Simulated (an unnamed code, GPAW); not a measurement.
## Optical response of a layer of PtI2 (model structure)

A sheet has no bulk dielectric constant, so the results for PtI2 (model structure) are given per area. The cell was made here by substitution or stacking, whether or not such a phase is known. The cell is first relaxed with the unnamed code.

Main program and level: GPAW 26.7.0; DFT, PBE, plane-wave PAW (GPAW data sets), scalar-relativistic, RPA, optical limit.

## (1) Set-up

The cell holds 3 atoms: 1 Pt and 2 I. Cell: a = 3.997 Å, b = 3.997 Å, c = 30.520 Å, α = 90.0°, β = 90.0°, γ = 60.0°. All Ni replaced by Pt in a single layer of NiI2. Vacuum lies along c. The height across the vacuum is the one that the program set for its solve, not the one typed.

Structure file:

```cif
data_structure
_symmetry_space_group_name_H-M 'P 1'
_symmetry_Int_Tables_number 1
_cell_length_a 3.9966
_cell_length_b 3.9966
_cell_length_c 30.5205
_cell_angle_alpha 90.000
_cell_angle_beta 90.000
_cell_angle_gamma 60.000
_cell_volume 422.18
loop_
_atom_site_label
_atom_site_type_symbol
_atom_site_fract_x
_atom_site_fract_y
_atom_site_fract_z
_atom_site_occupancy
Pt1 Pt 0.00000 0.00000 0.31573 1
I2 I 0.33333 0.33333 0.37078 1
I3 I 0.66667 0.66667 0.26068 1
```

## (2) Relaxation

Spectra hang on bond lengths, so the cell is first brought to its minimum.

This step: DFT, PBE, plane-wave PAW, default files, scalar-relativistic, relaxation (unnamed code).

input.yaml reads:

```yaml
crystal:
  lattice:
    - [3.996561191, -2.9e-09, 0.0]
    - [1.998280598, 3.4611235177, 0.0]
    - [0.0, 0.0, 19.27233333]
  atoms:
    - { symbol: Pt, position: [0.0, 0.0, 0.5] }
    - { symbol: I, position: [0.3333333333, 0.3333333333, 0.587178] }
    - { symbol: I, position: [0.6666666667, 0.6666666667, 0.412822] }
  periodic: [true, true, false]
kpoints:
  mp_grid: { grid: [7, 7, 1] }
scf:
  occupations: { method: fermi_dirac, width: 0.05 }
hamiltonian:
  xc: pbe
output:
  forces: true
  stress: true
  write_density: true
  write_potential: true
  elf: true
  volumetric_format: npy
relax:
  f_tol: 0.02
  max_steps: 50
  cell: {}
```

Launch:

```bash
> dft run input.yaml --threads 1 --pin off --max-ram 4096MiB --backend cpu --events-out ev --progress --plain --runs-dir out
```

Numbers of over 12 decimals in the logs are rounded to 6 here.

The log of the run:

```text
Warning: crystal.periodic: the lattice vector that does not repeat stood 0.000° off the slab's normal, 19.272 Å along it as the deck builds it. The run solves the slab on a vector along the normal, 30.520 Å long, with every atom where it was (on the deck's vector they left 15.91 Å outside them, and the widest stretch free of ions among them is 1.68 Å). A fractional position that the run reports is one of the run's ce [...]
crystal.periodic: the lattice vector that does not repeat stood 0.000° off the slab's normal, 19.272 Å along it as the deck builds it. The run solves the slab on a vector along the normal, 30.520 Å long, with every atom where it was (on the deck's vector they left 15.91 Å outside them, and the widest stretch free of ions among them is 1.68 Å). A fractional position that the run reports is one of the run's cell, which [...]
Engine: dft, aarch64-unknown-linux-gnu
Pseudopotentials: kind: paw
Pseudopotential: Pt, paw, valence charge 18, recommended cutoff 420 eV (normal), Pt.paw
Pseudopotential: I, paw, valence charge 17, recommended cutoff 420 eV (normal), I.paw
Functional definition: PBE
  parameter kappa = 0.804
  parameter beta = 0.066725
  exchange = pbe_x(kappa = kappa, mu = beta*pi^2/3)
  correlation = pbe_c(beta = beta)
Crystal: 3 atoms, lattice volume = 422.178 Å³
Basis set: ecut = 420 eV, 8299 PW (Γ), exchange–correlation on 54×54×432 points (8 copies of the dense FFT grid, shifted against one another)
Bands: 32, of which v1, the nominal top of the filled ones, is band 26 counted from 1 (25 counted from 0)
Symmetry: 12 space group operations
Space group: P-3m1 (ITA 164), of the structure as read, at distance tolerance 7.5e-5 Å
k-points: 8 of 49
Non-local potential: Pt, projectors of the file, l = 0: 3, l = 1: 2, l = 2: 2, l = 3: 1
Non-local potential: I, projectors of the file, l = 0: 2, l = 1: 2, l = 2: 2, l = 3: 2
PAW form: soft (Blöchl's): semilocal exchange-correlation on the pseudo side does not see the compensation charge
PAW one-centre angular grid: Pt, 590 points (default); XC on 64 Gauss nodes
PAW one-centre angular grid: I, 590 points (default); XC on 64 Gauss nodes
Initial density: superposition of atomic densities (neutral atoms: chi_scale 0, normalization atom), corrected by the library's trained network
Initial wavefunctions: pseudopotential atomic-orbital guess
Functional: x = pbe(κ = 0.804, μ = 0.219515), c = pbe(β = 0.066725)
SCF iter   1: F=—  HF=-27548.427579 eV  |F-HF|=—  |Δ(HF+E_count)|=         —  Δρ=2.01e-3  dr2=1.94e-2  ethr=1.77e-3  ⟨swp⟩=15.9  Hψ=1810  notcnv=0  defer=4
preconditioner: auto → LDOS  [insulator: Δε(μ)=0.196 eV  Ē_g=8.878 eV  σ=0.050 eV  W_gap=0.72  n_scr=60 (ndim 8)  ℏωp=8.9 eV  f_vac=0.760  D(μ)=2.22/eV (n_scr^D=8)  ε∞_Penn≈2.0  β→1.0]
SCF iter   2: F=—  HF=-27548.420453 eV  |F-HF|=—  |Δ(HF+E_count)|=   7.13e-3  Δρ=7.61e-4  dr2=2.57e-3  ethr=3.74e-5  ⟨swp⟩=3.5  Hψ=690  notcnv=0  defer=8
SCF iter   3: F=—  HF=-27548.420882 eV  |F-HF|=—  |Δ(HF+E_count)|=   4.30e-4  Δρ=3.85e-4  dr2=7.69e-4  ethr=4.94e-6  ⟨swp⟩=3.0  Hψ=554  notcnv=0  defer=8
SCF iter   4: F=—  HF=-27548.420884 eV  |F-HF|=—  |Δ(HF+E_count)|=   1.48e-6  Δρ=1.88e-4  dr2=1.80e-4  ethr=1.48e-6  ⟨swp⟩=4.0  Hψ=601  notcnv=0  defer=8
SCF iter   5: F=—  HF=-27548.420860 eV  |F-HF|=—  |Δ(HF+E_count)|=   2.44e-5  Δρ=5.65e-5  dr2=2.53e-5  ethr=3.47e-7  ⟨swp⟩=3.0  Hψ=471  notcnv=0  defer=8
SCF iter   6: F=—  HF=-27548.420978 eV  |F-HF|=—  |Δ(HF+E_count)|=   1.18e-4  Δρ=1.68e-5  dr2=1.61e-6  ethr=4.87e-8  ⟨swp⟩=2.4  Hψ=354  notcnv=0  defer=8
SCF iter   7: F=-27548.420980 eV  HF=-27548.420980 eV  |F-HF|=2.21e-8  |Δ(HF+E_count)|=   1.67e-6  Δρ=3.16e-6  dr2=5.10e-8  ethr=1.92e-10  ⟨swp⟩=12.5  Hψ=2466  notcnv=0
SCF 1 converged in 7 iterations: F = -27548.420980 eV  dr2 = 5.10e-8
  greatest PAW one-centre occupation: 1.000 electrons in one spin orbital (limit 2), on the Pt atom at site 0 (counted from 0), in its partial waves of l = 0
relax step   1: F+E_penalty+E_count = -27548.42097956 eV  Δ(F+E_penalty+E_count) = +0.000e0 eV  max|allowed force component| = 6.446e-1 eV/Å  Δτ_max = 0.0000 Å  P = -0.890 N/m  Ω = 422.178 Å³  fix = [c, alpha, beta]  reactions: c -0.000 N/m  (7 SCF iters, dr2 threshold 1.00e-7 eV, accepted)
Crystal: 3 atoms, lattice volume = 426.790 Å³
Basis set: ecut = 420 eV, 8395 PW (Γ), exchange–correlation on 54×54×432 points (8 copies of the dense FFT grid, shifted against one another)
Initial density: handed on by an earlier stage of this run
Initial wavefunctions: those handed on with the density
iter 1 solved again at ethr=5.85e-5 eV; its pass at ethr=3.10e-3 eV (dr2=3.04e-2 eV) is discarded
SCF iter   1: F=—  HF=-27548.450848 eV  |F-HF|=—  |Δ(HF+E_count)|=         —  Δρ=3.99e-3  dr2=3.00e-2  ethr=5.85e-5  ⟨swp⟩=3.6  Hψ=1952  notcnv=0
preconditioner: auto → LDOS  [metal: Δε(μ)=0.061 eV  Ē_g=9.264 eV  σ=0.050 eV  W_gap=0.29  n_scr=60 (ndim 8)  ℏωp=8.8 eV  f_vac=0.774  D(μ)=3.72/eV (n_scr^D=12)  β→1.0]
SCF iter   2: F=—  HF=-27548.445100 eV  |F-HF|=—  |Δ(HF+E_count)|=   5.75e-3  Δρ=1.07e-3  dr2=4.81e-3  ethr=5.77e-5  ⟨swp⟩=3.9  Hψ=628  notcnv=0
SCF iter   3: F=—  HF=-27548.444285 eV  |F-HF|=—  |Δ(HF+E_count)|=   8.15e-4  Δρ=3.87e-4  dr2=8.17e-4  ethr=9.25e-6  ⟨swp⟩=3.9  Hψ=616  notcnv=0
SCF iter   4: F=—  HF=-27548.444354 eV  |F-HF|=—  |Δ(HF+E_count)|=   6.95e-5  Δρ=2.09e-4  dr2=3.22e-4  ethr=1.57e-6  ⟨swp⟩=3.0  Hψ=514  notcnv=0
SCF iter   5: F=—  HF=-27548.444386 eV  |F-HF|=—  |Δ(HF+E_count)|=   3.21e-5  Δρ=9.86e-5  dr2=5.65e-5  ethr=6.19e-7  ⟨swp⟩=3.0  Hψ=429  notcnv=0
SCF iter   6: F=—  HF=-27548.444523 eV  |F-HF|=—  |Δ(HF+E_count)|=   1.37e-4  Δρ=4.34e-5  dr2=2.05e-5  ethr=1.09e-7  ⟨swp⟩=3.4  Hψ=586  notcnv=0
SCF iter   7: F=—  HF=-27548.444527 eV  |F-HF|=—  |Δ(HF+E_count)|=   3.70e-6  Δρ=1.06e-5  dr2=8.14e-7  ethr=3.94e-8  ⟨swp⟩=2.9  Hψ=446  notcnv=0
SCF iter   8: F=-27548.444527 eV  HF=-27548.444527 eV  |F-HF|=2.26e-8  |Δ(HF+E_count)|=   4.17e-7  Δρ=3.01e-6  dr2=6.18e-8  ethr=5.77e-10  ⟨swp⟩=15.1  Hψ=2255  notcnv=0
SCF 2 converged in 8 iterations: F = -27548.444527 eV  dr2 = 6.18e-8
relax step   2: F+E_penalty+E_count = -27548.44452708 eV  Δ(F+E_penalty+E_count) = -2.355e-2 eV  max|allowed force component| = 6.293e-1 eV/Å  Δτ_max = 0.1909 Å  P = +1.943 N/m  Ω = 426.790 Å³  energy of the carried Pulay correction = -1.658e-4 eV  fix = [c, alpha, beta]  reactions: c +0.000 N/m  (8 SCF iters, dr2 threshold 3.00e-7 eV, accepted)
Crystal: 3 atoms, lattice volume = 428.938 Å³
Basis set: ecut = 420 eV, 8443 PW (Γ), exchange–correlation on 54×54×432 points (8 copies of the dense FFT grid, shifted against one another)
iter 1 solved again at ethr=1.07e-5 eV; its pass at ethr=3.10e-3 eV (dr2=5.56e-3 eV) is discarded
SCF iter   1: F=—  HF=-27548.494526 eV  |F-HF|=—  |Δ(HF+E_count)|=         —  Δρ=1.70e-3  dr2=6.62e-3  ethr=1.07e-5  ⟨swp⟩=4.1  Hψ=1658  notcnv=0
preconditioner: auto → LDOS  [insulator: Δε(μ)=0.117 eV  Ē_g=9.109 eV  σ=0.050 eV  W_gap=0.51  n_scr=60 (ndim 8)  ℏωp=8.8 eV  f_vac=0.767  D(μ)=3.01/eV (n_scr^D=10)  ε∞_Penn≈1.9  β→1.0]
SCF iter   2: F=—  HF=-27548.493686 eV  |F-HF|=—  |Δ(HF+E_count)|=   8.40e-4  Δρ=4.51e-4  dr2=1.23e-3  ethr=1.07e-5  ⟨swp⟩=4.4  Hψ=652  notcnv=0
SCF iter   3: F=—  HF=-27548.493655 eV  |F-HF|=—  |Δ(HF+E_count)|=   3.00e-5  Δρ=2.45e-4  dr2=3.61e-4  ethr=2.36e-6  ⟨swp⟩=3.1  Hψ=564  notcnv=0
SCF iter   4: F=—  HF=-27548.493554 eV  |F-HF|=—  |Δ(HF+E_count)|=   1.02e-4  Δρ=6.28e-5  dr2=1.88e-5  ethr=6.93e-7  ⟨swp⟩=3.1  Hψ=514  notcnv=0
SCF iter   5: F=—  HF=-27548.493670 eV  |F-HF|=—  |Δ(HF+E_count)|=   1.16e-4  Δρ=3.35e-5  dr2=7.00e-6  ethr=3.61e-8  ⟨swp⟩=2.2  Hψ=407  notcnv=0
SCF iter   6: F=—  HF=-27548.493675 eV  |F-HF|=—  |Δ(HF+E_count)|=   5.40e-6  Δρ=1.19e-5  dr2=1.18e-6  ethr=1.35e-8  ⟨swp⟩=2.8  Hψ=393  notcnv=0
SCF iter   7: F=-27548.493678 eV  HF=-27548.493678 eV  |F-HF|=2.18e-7  |Δ(HF+E_count)|=   2.84e-6  Δρ=4.41e-6  dr2=1.67e-7  ethr=5.77e-10  ⟨swp⟩=14.5  Hψ=2179  notcnv=0
SCF 3 converged in 7 iterations: F = -27548.493678 eV  dr2 = 1.67e-7
relax step   3: F+E_penalty+E_count = -27548.49367827 eV  Δ(F+E_penalty+E_count) = -4.915e-2 eV  max|allowed force component| = 5.892e-2 eV/Å  Δτ_max = 0.0822 Å  P = +0.103 N/m  Ω = 428.938 Å³  energy of the carried Pulay correction = -2.424e-4 eV  fix = [c, alpha, beta]  reactions: c +0.000 N/m  (7 SCF iters, dr2 threshold 3.00e-7 eV, accepted)
[...]
relax step   4: F+E_penalty+E_count = -27548.49487450 eV  Δ(F+E_penalty+E_count) = -1.196e-3 eV  max|allowed force component| = 7.224e-3 eV/Å  Δτ_max = 0.0123 Å  P = +0.113 N/m  Ω = 431.002 Å³  energy of the carried Pulay correction = -3.156e-4 eV  fix = [c, alpha, beta]  reactions: c +0.000 N/m  (6 SCF iters, dr2 threshold 2.17e-7 eV, accepted)
[...]
relax step   5: F+E_penalty+E_count = -27548.49511533 eV  Δ(F+E_penalty+E_count) = -2.408e-4 eV  max|allowed force component| = 6.609e-3 eV/Å  Δτ_max = 0.0067 Å  P = +0.041 N/m  Ω = 432.954 Å³  energy of the carried Pulay correction = -3.845e-4 eV  fix = [c, alpha, beta]  reactions: c +0.000 N/m  (7 SCF iters, dr2 threshold 1.78e-8 eV, accepted)
Basis set: ecut = 420 eV, 8467 PW (Γ), exchange–correlation on 60×60×432 points (8 copies of the dense FFT grid, shifted against one another)
Initial wavefunctions: pseudopotential atomic-orbital guess (no wavefunctions were taken with the density)
iter 1 solved again at ethr=1.07e-6 eV; its pass at ethr=3.10e-3 eV (dr2=5.58e-4 eV) is discarded
SCF iter   1: F=—  HF=-27548.482426 eV  |F-HF|=—  |Δ(HF+E_count)|=         —  Δρ=2.47e-4  dr2=9.86e-6  ethr=1.07e-6  ⟨swp⟩=5.2  Hψ=2573  notcnv=0
preconditioner: auto → LDOS  [metal: Δε(μ)=0.093 eV  Ē_g=9.027 eV  σ=0.050 eV  W_gap=0.42  n_scr=60 (ndim 8)  ℏωp=8.7 eV  f_vac=0.769  D(μ)=3.49/eV (n_scr^D=10)  β→1.0]
SCF iter   2: F=—  HF=-27548.495383 eV  |F-HF|=—  |Δ(HF+E_count)|=   1.30e-2  Δρ=1.08e-5  dr2=3.44e-6  ethr=1.90e-8  ⟨swp⟩=4.5  Hψ=802  notcnv=0  defer=3
SCF iter   3: F=—  HF=-27548.495430 eV  |F-HF|=—  |Δ(HF+E_count)|=   4.63e-5  Δρ=8.51e-6  dr2=5.20e-7  ethr=6.62e-9  ⟨swp⟩=2.9  Hψ=395  notcnv=0  defer=3
SCF iter   4: F=—  HF=-27548.495500 eV  |F-HF|=—  |Δ(HF+E_count)|=   6.98e-5  Δρ=1.50e-6  dr2=1.17e-8  ethr=1.00e-9  ⟨swp⟩=2.9  Hψ=435  notcnv=0  defer=3
SCF iter   5: F=—  HF=-27548.495500 eV  |F-HF|=—  |Δ(HF+E_count)|=  4.51e-10  Δρ=4.73e-7  dr2=8.97e-10  ethr=2.25e-11  ⟨swp⟩=3.1  Hψ=561  notcnv=0  defer=3
SCF iter   6: F=—  HF=-27548.495500 eV  |F-HF|=—  |Δ(HF+E_count)|=   1.18e-7  Δρ=2.34e-7  dr2=4.34e-10  ethr=1.72e-12  ⟨swp⟩=3.0  Hψ=499  notcnv=0  defer=3
SCF iter   7: F=—  HF=-27548.495500 eV  |F-HF|=—  |Δ(HF+E_count)|=   1.51e-8  Δρ=8.94e-8  dr2=6.14e-11  ethr=1.00e-12  ⟨swp⟩=3.1  Hψ=547  notcnv=0  defer=3
SCF iter   8: F=-27548.495500 eV  HF=-27548.495500 eV  |F-HF|=3.27e-10  |Δ(HF+E_count)|=   1.61e-9  Δρ=2.26e-8  dr2=7.80e-12  ethr=1.00e-12  ⟨swp⟩=19.8  Hψ=1739  notcnv=0
SCF 6 converged in 8 iterations: F = -27548.495500 eV  dr2 = 7.80e-12
relax step   6: F+E_penalty+E_count = -27548.49549969 eV  Δ(F+E_penalty+E_count) = -3.844e-4 eV  max|allowed force component| = 6.518e-3 eV/Å  Δτ_max = 0.0000 Å  P = +0.039 N/m  Ω = 432.954 Å³  fix = [c, alpha, beta]  reactions: c +0.000 N/m  stress off target by 3.90e-2 N/m on what of the cell is left free  SCF on the basis re-selected at this cell (its energy is not comparable with the rows above)  (8 SCF iters)
basis re-selected at this cell: Δ(F+E_penalty+E_count) = -3.844e-4 eV, ΔP = -0.002 N/m vs the last step (what re-selecting the basis moved, of the pressure what is left beyond the Pulay correction that the steps carried, after the strain that the cell walked since its last selection, with what the two solves' SCF thresholds leave and, on support functions, any second-order correction that the steps lacked; it is no measure of the basis error at this ecutwfc). The dense FFT grid was sized anew with the basis: this SCF ran on 30×30×216 points, the steps before it on 27×27×216, so part of this shift can come from that change (see relax.cell in the input reference). [rest of the remark cut]
SCF converged after 8 iterations
Free energy (F): -27548.495500 eV
Harris-Foulkes:  -27548.495500 eV  (|F-HF|=3.27e-10)
Internal energy: -27548.464264 eV  (E = F + TS)
E sigma→0 (E₀):  -27548.479882 eV
Entropy (-TS):   -0.031236 eV (-10.412 meV/atom)
Fermi energy:    -4.515041 eV
--- Per-component energies (eV) ---
  E_band       = -1785.533992
  E_kinetic    = 1015.382047
  E_local      = -110583.420608  (includes V_loc(G=0)·N_el)
  E_nonlocal   = 19.023948
  E_hartree    = 54720.432892
  E_xc         = -516.252274
  E_vxc        = -557.772454  (∫ρ·V_xc dr)
  E_paw        = -19085.733837  (= ΣΔE_a)
  E_vpaw       = -1119.612004  (= ΣTr[D̂ρ^β])
  E_aug_tail   = 0.000186  (compensation charges beyond the density's cutoff)
  E_ewald      = 46882.103383
  E_smearing   = -0.031236  (= −TS)
  E_closure    = 0.000000  (closes the sum)
  Σ components = -27548.495500   (vs F -27548.495500, Δ=0.00e0)
--- Forces (eV/Å), atoms counted from 1 ---
  atom   1  Pt    -0.00000000     0.00000000     0.00000000
  atom   2  I      0.00000000    -0.00000000     0.00651814
  atom   3  I     -0.00000000     0.00000000    -0.00651814
  max |Σ_I F_I| component: 8.41e-30 eV/Å
--- 2D stress c σ (N/m, compression-positive) ---
        0.038989      -0.000000       0.000000
       -0.000000       0.038989      -0.000000
        0.000000      -0.000000       0.000000
  P = ½ c Tr σ = 0.0390 N/m
--- Band table (eV; the first three rows and the last of 8) ---
  k-point 0: bands = [... 22 lower, -6.8498, -6.3754, -6.3754, -3.9901, -3.9901, -1.9672, -0.8467, -0.4900, ... 2 higher]
  k-point 1: bands = [... 22 lower, -6.8683, -6.2450, -6.1745, -4.6650, -4.1589, -1.3894, -0.3484, -0.2328, ... 2 higher]
  k-point 2: bands = [... 22 lower, -7.1597, -6.3969, -6.2919, -4.8169, -4.2672, -1.7627, -0.1876, 0.3547, ... 2 higher]
  k-point 7: bands = [... 22 lower, -7.0628, -6.6697, -6.3820, -4.8766, -4.4874, -1.6469, 0.6253, 1.3182, ... 2 higher]
  the weakly bound empty levels are not read free of the cell's end (no_gap_told)
--- Relaxed structure (5 steps of the walk, 5 accepted, 1 SCFs on fresh bases) ---
  F+E_penalty+E_count = -27548.49549969 eV   max|allowed force component| = 6.518e-3 eV/Å   (the final SCF, on the basis selected at the relaxed cell)
  cell:  # Å, volume = 432.9536 Å³
    - [4.047246, -2.930069571542162e-9, 0]
    - [2.023623, 3.505018, 0]
    - [0, 0, 30.520494]
  atoms:
    - { symbol: Pt, position: [0, 0, 0.315728] }
    - { symbol: I, position: [0.333333, 0.333333, 0.366591] }
    - { symbol: I, position: [0.666667, 0.666667, 0.264864] }
```

The job ended after 40 s (1 thread of Arm Neoverse V2, shared host; peak memory 0.6 GiB).

With the open boundary the program solves in a cell lengthened to 30.5 Å along the normal; volumes below are of that cell.

Relaxation path:

| step | energy less that of the first step (eV) | largest force component (eV/Å) | volume (Å³) |
| --- | --- | --- | --- |
| 1 | 0.0000 | 0.6446 | 422.18 |
| 2 | -0.0235 | 0.6293 | 426.79 |
| 3 | -0.0727 | 0.0589 | 428.94 |
| 4 | -0.0739 | 0.0072 | 431.00 |
| 5 | -0.0741 | 0.0066 | 432.95 |
| 6* | -0.0745 | 0.0065 | 432.95 |

Relaxation steps marked * repeat the geometry before them on a plane-wave basis chosen anew for their cell, so energy and pressure can jump there.

Forces are held to the 12 operations that the run works with; a distortion that breaks them can't arise in this run.

| cell as run | before | after | change |
| --- | --- | --- | --- |
| a (Å) | 3.997 | 4.047 | +1.3 % |
| b (Å) | 3.997 | 4.047 | +1.3 % |

The atoms that moved most (Å, along periodic axes as changes of fractional coordinates times the final cell, across vacuum about the mean position):

| atom | dx | dy | dz | length |
| --- | --- | --- | --- | --- |
| I3 | 0.000 | 0.000 | 0.128 | 0.128 |
| I2 | 0.000 | 0.000 | -0.128 | 0.128 |

Final coordinates:

```xyz
3
Lattice="4.0472 0.0000 0.0000 2.0236 3.5050 0.0000 0.0000 0.0000 30.5205" Properties=species:S:1:pos:R:3
Pt    0.0000    0.0000    9.6362
I     2.0236    1.1683   11.1885
I     4.0472    2.3367    8.0838
```

The relaxation ends with a largest force component of 0.0065 eV/Å.

(Part 1 of 2 ends here.)

[Machine, clock and banner lines and Python warnings are left out of the logs.]

[Logs are printed without paths, hosts, clocks, repeated set-up lines and the standing remarks that a program may print on its own settings, such as how far it seeks lower states.]

[Hosts, paths, dates, database ids (printed as entryN), source tags and the programs' standing remarks are cut or masked in the printed files.]
